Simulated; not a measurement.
# KF (Fm-3m): V_F, q = −1, part 2 of 2

One charge state (−1) of a vacancy in KF (Fm-3m), run in a cell of 54 host atoms with 1 F taken out.

Plane-wave PAW DFT, PBEsol and HSE06; relaxation and single points of a defect supercell at fixed charge in a uniform background.

So far: Starting point; Geometry, PBEsol.

### 3. Relaxing the atoms, HSE06

Level of this step: plane-wave PAW DFT, HSE06; relaxation of all atoms of a supercell at fixed charge in a uniform background; PAW set soft_1.

A change of functional changes the forces, most of all where a carrier localises, so the structure is relaxed again under HSE06.

The sampling is now the zone centre alone.

File qm1.hrelax/input.yaml:

```yaml
crystal:
  checkpoint: "../qm1.relax.run"
  host: checkpoint
total_charge: -1
basis:
  ecutwfc: 420
  xc_grid: 2
hamiltonian:
  xc: hse06
  pseudopotentials: { kind: paw, paw: { folder: soft_1 } }
kpoints:
  mp_grid: { grid: [1, 1, 1] }
scf:
  occupations: { method: fixed }
  max_iter: 60
output:
  forces: true
  charged_corrections:
    epsilon: 2.02
    static_epsilon: 6.21
    defect_position: [0.5, 0.5, 0.5]
relax:
  f_tol: 0.03
  max_steps: 40
  escape_saddle: false
checkpoint:
  read: "../qm1.relax.run"
  write: "../qm1.hrelax.run"
  compress: false
  write_wavefunctions: true
  write_every: 100000
```

Started as:

```bash
dft run input.yaml --threads 4 --pin off --max-ram 14131MiB --backend cpu --events-out ev --progress --plain --runs-dir out
```

Numbers of over 12 decimals in the logs are rounded to 6 here.

The program printed:

```text
[...]
Warning: checkpoint.read: hamiltonian.xc differs: saved pbesol, current hse06; the SCF iterates under this deck's functional from the saved state
crystal.checkpoint: the structure is that of <dir>, a `relax` run, at its step 4: its result, under pbesol at a charge of -1 e; 53 atoms read, 0 with a starting moment; this deck's functional is hse06; crystal.structure_sha256 for this input is
exact exchange: scf.exx.singularity resolves to wigner_seitz, which cuts the screened interaction at the faces of the exchange supercell's Wigner-Seitz cell, so that each pair interacts once, at the shortest of its separations (the periodic images that this [...]
[...]
davidson cushion auto → on  (no smearing: the cushion is to keep the highest requested band from converging to the state above it; pin scf.eigensolver.cushion to override)
Crystal: 53 atoms, lattice volume = 1009.949 Å³
Basis set: ecut = 420 eV, 19795 PW (Γ), exchange–correlation on 160×160×160 points (8 copies of the dense FFT grid, shifted against one another)
Bands: 266, of which v1, the nominal top of the filled ones, is band 213 counted from 1 (212 counted from 0)
Symmetry: 1 space group operations
[...]
k-points: 1
[...]
SCF iter   9: F=-62598.262923 eV  HF=-62598.262923 eV  |F-HF|=1.19e-8  |Δ(HF+E_count)|=   7.85e-9  Δρ=1.08e-6  dr2=6.49e-9  ethr=4.16e-11  ⟨swp⟩=4.0  Hψ=755  notcnv=0
SCF 1 converged in 9 iterations: F = -62598.262923 eV  dr2 = 6.49e-9
[...]
Exchange kernel: α = 0.2500, screened, ω = 0.2079 Å⁻¹, Wigner–Seitz truncation, v(0) = 920.7640 eV·Å³, q-mesh 1×1×1, nearest image of the exchange supercell L = 11.26 Å, pair-density grid 45×45×45, without the augmentation charges, whose exchange is taken in [...]
Frozen-core exchange: fock
[...]
SCF iter   1: F=—  HF=-62617.121142 eV  |F-HF|=—  |Δ(HF+E_count)|=         —  Δρ=7.29e-3  dr2=7.11e-1  ethr=8.06e-5  ⟨swp⟩=5.0  Hψ=1447  notcnv=0
eigensolver tolerance schedule calibrated: the retry pair's looser diagonalisation under-reported the residual by θ = 0.47 (0.15/decade); [...]
SCF iter   2: F=—  HF=-62616.940501 eV  |F-HF|=—  |Δ(HF+E_count)|=   1.81e-1  Δρ=5.56e-3  dr2=1.18e-1  ethr=6.61e-5  ⟨swp⟩=5.0  Hψ=850  notcnv=0
[...]
SCF iter   7: F=-62616.996609 eV  HF=-62616.996630 eV  |F-HF|=2.06e-5  |Δ(HF+E_count)|=   1.07e-3  Δρ=4.77e-5  dr2=3.62e-5  ethr=2.11e-7  ⟨swp⟩=4.0  Hψ=844  notcnv=0
SCF 2 stopped early in 7 iterations: F = -62616.996609 eV  dr2 = 3.62e-5
  Residual-converged pass: ⟨swp⟩=4.0  Hψ=803  notcnv=0  max |occ|·‖R‖ = 6.2e-6 eV (tolerance 6.7e-6 eV)  dr2=3.68e-5  dr2_onsite=6.06e-7  max |Δocc| = 0.0e0
hybrid outer 1: dexx = +1.092e-1 eV, tail = 2.14e-4 eV
SCF iter   1: F=—  HF=-62616.997942 eV  |F-HF|=—  |Δ(HF+E_count)|=         —  Δρ=9.50e-5  dr2=7.08e-5  ethr=2.51e-7  ⟨swp⟩=4.0  Hψ=697  notcnv=0
[...]
SCF iter   4: F=-62616.997926 eV  HF=-62616.997926 eV  |F-HF|=3.09e-8  |Δ(HF+E_count)|=   2.28e-7  Δρ=2.42e-6  dr2=3.78e-8  ethr=2.01e-10  ⟨swp⟩=4.0  Hψ=727  notcnv=0
SCF 3 converged in 4 iterations: F = -62616.997926 eV  dr2 = 3.78e-8
[...]
hybrid outer 2: dexx = +4.383e-6 eV, tail = 1.37e-7 eV, Δε = 3.09e-3 eV (about 8.25e-5 eV left of the loop's levels), ΔF = 3.34e-2 eV/Å (tail 3.10e-3)
relax step   1: F+E_penalty+E_count = -62616.99792643 eV  Δ(F+E_penalty+E_count) = +0.000e0 eV  max|allowed force component| = 5.352e-2 eV/Å  Δτ_max = 0.0000 Å  (20 SCF iters, accepted)
[...]
relax step   2: F+E_penalty+E_count = -62616.98975165 eV  Δ(F+E_penalty+E_count) = +8.175e-3 eV  max|allowed force component| = 1.201e-1 eV/Å  Δτ_max = 0.0426 Å  (15 SCF iters, rejected (line search))
[...]
relax step   3: F+E_penalty+E_count = -62617.00296173 eV  Δ(F+E_penalty+E_count) = -5.035e-3 eV  max|allowed force component| = 3.762e-3 eV/Å  Δτ_max = 0.0148 Å  (13 SCF iters, accepted)
hybrid SCF converged: 3 outer / 13 inner (+0 warm-up), last move |dexx| = 2.90e-9 eV, tail = 5.03e-9 eV
Stability not checked: this state was not tested for a lower state beside it, because the functional holds exact exchange (a hybrid, or Hartree-Fock), whose exchange loop this test does not read (fock_operator; see scf.lower_state_search)
Free energy (F): -62617.002962 eV
[...]
Internal energy: -62617.002962 eV  (E = F + TS)
E sigma→0 (E₀):  -62617.002962 eV
Fermi energy:    7.131561 eV
[...]
--- Forces (eV/Å), atoms counted from 1 ---
  atom   1  K      0.00002556     0.00010157    -0.00021118
  atom   2  F      0.00028766     0.00044368     0.00010307
  [... 7 atoms left out ...]
  atom  10  F     -0.00008301    -0.00028283     0.00048749
  [... 11 atoms left out ...]
  atom  22  F      0.00052669    -0.00031433    -0.00050613
  [... 1 atom left out ...]
  atom  24  F      0.00021813    -0.00134128     0.00070759
  [... 1 atom left out ...]
  atom  26  F     -0.00033479     0.00013502    -0.00036097
  [... 1 atom left out ...]
  atom  28  K      0.00061117     0.00028315     0.00376272
  [... 3 atoms left out ...]
  atom  32  K      0.00016721     0.00235965    -0.00043107
  [... 1 atom left out ...]
  atom  34  K     -0.00355745     0.00009814    -0.00069182
  [... 9 atoms left out ...]
  atom  44  K      0.00215771     0.00006473     0.00010706
  [... 1 atom left out ...]
  atom  46  K     -0.00046387    -0.00349827    -0.00036496
  [... 3 atoms left out ...]
  atom  50  K      0.00046505    -0.00051126    -0.00178405
  [... 3 atoms left out ...]
  max |Σ_I F_I| component: 7.51e-5 eV/Å
--- Charged-cell corrections in eV (Makov–Payne, q = -1.000 e, ε = 6.210) ---
[...]
E_corr1          = +0.333762  (monopole, q²α_M/2εL)
[...]
--- Band table (eV) ---
[...]
guard bands above this table: 25 of the run's 266 bands. The solve was not asked for them (output.publish_guard_bands: true or output.eigenvalues: true publishes all)
--- Relaxed structure (3 steps of the walk, 2 accepted, 0 SCFs on fresh bases) ---
  F+E_penalty+E_count = -62617.00296173 eV   max|allowed force component| = 3.762e-3 eV/Å
  atoms:
    - { symbol: K, position: [0.000574, 0.000752, -0.000286] }
    - { symbol: F, position: [0.167142, 0.167267, 0.166153] }
    [... 7 atoms left out ...]
    - { symbol: F, position: [0.161432, 0.500664, 0.499699] }
    [... 11 atoms left out ...]
    - { symbol: F, position: [0.500637, 0.161550, 0.499658] }
    [... 1 atom left out ...]
    - { symbol: F, position: [0.500676, 0.161425, 0.838881] }
    [... 1 atom left out ...]
    - { symbol: F, position: [0.500622, 0.500748, 0.160512] }
    [... 1 atom left out ...]
    - { symbol: K, position: [0.329418, 0.329528, 0.670864] }
    [... 3 atoms left out ...]
    - { symbol: K, position: [0.329450, 0.671888, 0.328518] }
    [... 1 atom left out ...]
    - { symbol: K, position: [0.329379, 0.671954, 0.670885] }
    [... 9 atoms left out ...]
    - { symbol: K, position: [0.671751, 0.329606, 0.328545] }
    [... 1 atom left out ...]
    - { symbol: K, position: [0.671830, 0.329512, 0.670877] }
    [... 3 atoms left out ...]
    - { symbol: K, position: [0.671746, 0.671872, 0.328510] }
    [... 3 atoms left out ...]
```

Wall time 5.2 min (4 threads of Arm Neoverse V1, shared host); peak memory 2 GiB.

Step by step:

```
step  energy less that of the first step (eV)  largest force component (eV/Å)
   1                                   0.0000                          0.0535
   2                                   0.0082                          0.1201
   3                                  -0.0050                          0.0038
```

Relaxation step 2 was tried and not accepted.

The atoms that moved most (Å):

```
atom      dx      dy      dz  length
 F43  -0.013   0.000   0.008   0.015
 F16   0.009  -0.011   0.000   0.014
 F26  -0.010  -0.008   0.002   0.013
 F31   0.000  -0.006   0.012   0.013
 F22  -0.009   0.001  -0.007   0.012
 F24   0.003   0.008  -0.008   0.011
 K32   0.000   0.011  -0.001   0.011
 K50   0.003   0.002  -0.010   0.011
```

The largest force component ends at 0.0038 eV/Å, within the tolerance of 0.03 eV/Å. The energy fell by 0.01 eV.

Neighbours of the ideal centre at the end:

```
atom  distance (Å)
 K28         2.716
 K44         2.722
 K32         2.724
 K46         2.729
 K34         2.730
 K50         2.736
 F22         3.810
 F10         3.811
 F24         3.815
 F26         3.816
 F12         3.816
 F39         3.820
 F16         3.821
 F29         3.824
 F43         3.825
 F31         3.826
```

### 4. Levels and charges at this geometry

The energy is taken again at one point at (¼, ¼, ¼), on the same structure. This run also reports how far each state near the gap is spread.

The sampling is now one point at (¼, ¼, ¼).

File qm1.hybq/input.yaml:

```yaml
crystal:
  checkpoint: "../qm1.hrelax.run"
  host: checkpoint
total_charge: -1
basis:
  ecutwfc: 420
  xc_grid: 2
hamiltonian:
  xc: hse06
  pseudopotentials: { kind: paw, paw: { folder: soft_1 } }
kpoints:
  mp_grid: { grid: [1, 1, 1], shift: [0.25, 0.25, 0.25] }
scf:
  occupations: { method: fixed }
  max_iter: 60
output:
  forces: true
  charged_corrections:
    epsilon: 2.02
    static_epsilon: 6.21
    defect_position: [0.5, 0.5, 0.5]
  eigenvalues: true
  eigenstates: { localisation: true }
  populations: true
checkpoint:
  read: "../qm1.hrelax.run"
  write: "../qm1.hybq.run"
  compress: false
  write_wavefunctions: false
  write_every: 100000
```

The program printed:

```text
[...]
Warning: kpoints.mp_grid.shift: disabling space-group detection — at a shift other than 0 and half a step a hybrid functional's run that is held to the crystal's symmetry can end above its lowest state, and by default nothing tells of it, so the full k-mesh [...]
[...]
Crystal: 53 atoms, lattice volume = 1009.949 Å³
Basis set: ecut = 420 eV, 19795 PW (Γ), exchange–correlation on 160×160×160 points (8 copies of the dense FFT grid, shifted against one another)
Bands: 266, of which v1, the nominal top of the filled ones, is band 213 counted from 1 (212 counted from 0)
Symmetry: 1 space group operations
k-points: 1
[...]
Stability of the state it starts from, as read at its close in the unpolarized treatment: not read, because the functional holds exact exchange (a hybrid, or Hartree-Fock), whose exchange loop this test does not read (fock_operator)
[...]
atom  50  K     -0.00257926    -0.00357700    -0.03434951
  [... 3 atoms left out ...]
  max |Σ_I F_I| component: 2.11e-5 eV/Å
--- Charged-cell corrections in eV (Makov–Payne, q = -1.000 e, ε = 2.020 of the electrons, 6.210 with the ions) ---
[...]
E_corr1          = +1.026070  (monopole, q²α_M/2εL)
  F Makov-Payne    = n/a  (the rows are of the electrons' constant alone; dft place-levels tells what screens the charge)
[...]
--- Band table (eV) ---
[...]
--- Löwdin populations: 53 sites ---
  site symbol       q [e]
     0      K      8.1543
     1      F      7.8061
  [... 7 atoms left out ...]
     9      F      7.8113
  [... 11 atoms left out ...]
    21      F      7.8113
  [... 1 atom left out ...]
    23      F      7.8110
  [... 1 atom left out ...]
    25      F      7.8113
  [... 1 atom left out ...]
    27      K      8.3370
  [... 3 atoms left out ...]
    31      K      8.3369
  [... 1 atom left out ...]
    33      K      8.3372
  [... 9 atoms left out ...]
    43      K      8.3369
  [... 1 atom left out ...]
    45      K      8.3372
  [... 3 atoms left out ...]
    49      K      8.3371
  [... 3 atoms left out ...]
  spilling = 0.004705 (of n_electrons = 426.000000)
[key lines of the parts left out:]
Free energy (F): -62616.841663 eV
Fermi energy:    7.300060 eV
```

The job ended after 6 min (4 threads; peak memory 2.6 GiB).

The column dr2 measures how far the density is from self-consistency, as an energy; F and HF (Harris–Foulkes) agree once it is small.

Under HSE06 at one point at (¼, ¼, ¼) the largest force component on this structure is 0.04 eV/Å.

From eigenstates.tsv, first k-point; energies on the run's zero. The participation number counts the atoms that a state is spread over, of 53; bands count from 0.

```
spin  band  energy (eV)  occupation  participation  largest share on  share
both   207       -0.174        2.00           14.4               F22   0.13
both   208       -0.174        2.00           14.3               F26   0.11
both   209       -0.159        2.00           12.9               F12   0.11
both   210       -0.149        2.00           22.1               F24   0.06
both   211       -0.149        2.00           22.1               F12   0.06
both   212        7.300        2.00           12.5               K28   0.11
both   213        8.793        0.00           44.1               K28   0.04
both   214        9.704        0.00           45.2               K34   0.03
both   215        9.967        0.00           22.8               K46   0.09
both   216        9.967        0.00           22.8               K28   0.09
both   217       10.333        0.00           33.3               K34   0.05
```

Under HSE06 at one point at (¼, ¼, ¼), the highest filled state is spread over 13 of 53 atoms, and the lowest empty one, 1.49 eV above it, is spread over 44 of 53 atoms.

Löwdin populations of the atoms near the centre, and their excess over far atoms of the same element, which can also hold differences between inequivalent host sites (the log counts sites from 0):

```
atom  distance from the centre (Å)  electrons  excess
 K28                          2.72      8.337   0.202
 K44                          2.72      8.337   0.201
 K32                          2.72      8.337   0.201
 K46                          2.73      8.337   0.202
 K34                          2.73      8.337   0.202
 K50                          2.74      8.337   0.202
 F22                          3.81      7.811   0.004
 F10                          3.81      7.811   0.004
```

From the caveats of place-levels on the HSE06 run of this state at one point at (¼, ¼, ¼), each cut to its opening words:

- charge −1: how wide its charge is, is not read beside other atoms or cores, and a band state would take no correction
- charge −1: its alignment with the host at atomic sites is doubtful: the cell is too small to show whether the defect's potential has decayed: take a larger one

### 5. Results

```yaml
charge: −1
total_moment: none, the run has no spin polarisation
energy_gained_in_the_first_finished_relaxation_of_this_state_as_set_up: 0.28 eV, from the randomly displaced start
largest_displacement_from_the_ideal_sites_hse06: 0.07 Å, counted against the far atoms
atoms_nearest_to_the_centre_hse06: K 2.72, K 2.72, K 2.72, K 2.73, K 2.73, K 2.74 Å
correction_by_place_levels_image_charge_and_alignment_hse06: 0.35 eV
highest_filled_state_at_the_first_k_point: spread over 13 of 53 atoms
lowest_empty_state_at_the_first_k_point: 1.49 eV above it, spread over 44 of 53 atoms
```

**Reading.** At charge −1 the cell relaxes by 0.28 eV from its start (a figure that depends in part on that start) in its first finished relaxation; after the last one (HSE06) atoms stand up to 0.07 Å from the ideal sites; at the first k-point the highest filled state is spread over 13 of 53 atoms and the lowest empty one lies 1.49 eV above it. place-levels (HSE06) holds charge −1 at 0 μB, and puts (0/−1) at 8.00 eV above the valence top, with a gap of 8.29 eV. The energy fell by 0.275 eV from the randomly displaced start; against the sites as typed, K46 ends farthest off, by 0.08 Å, once the mean shift is taken out. Under HSE06, first to last step the energy falls by 0.005 eV; the largest move, 0.015 Å, is that of F43. Keep in mind: one k-point off the zone centre stands for the whole zone.

[Logs are printed without paths, hosts, clocks, repeated set-up lines and the standing remarks that a program may print on its own settings, such as how far it seeks lower states.]

[Hosts, paths, dates, database ids (printed as entryN), source tags and the programs' standing remarks are cut or masked in the printed files.]

[A defect's name tells the site on which it was built; relaxed atoms can leave that site.]

[For some hosts the program warned that the k-mesh of the response run may be too coarse for force constants and the static dielectric constant; such warnings are not shown here.]
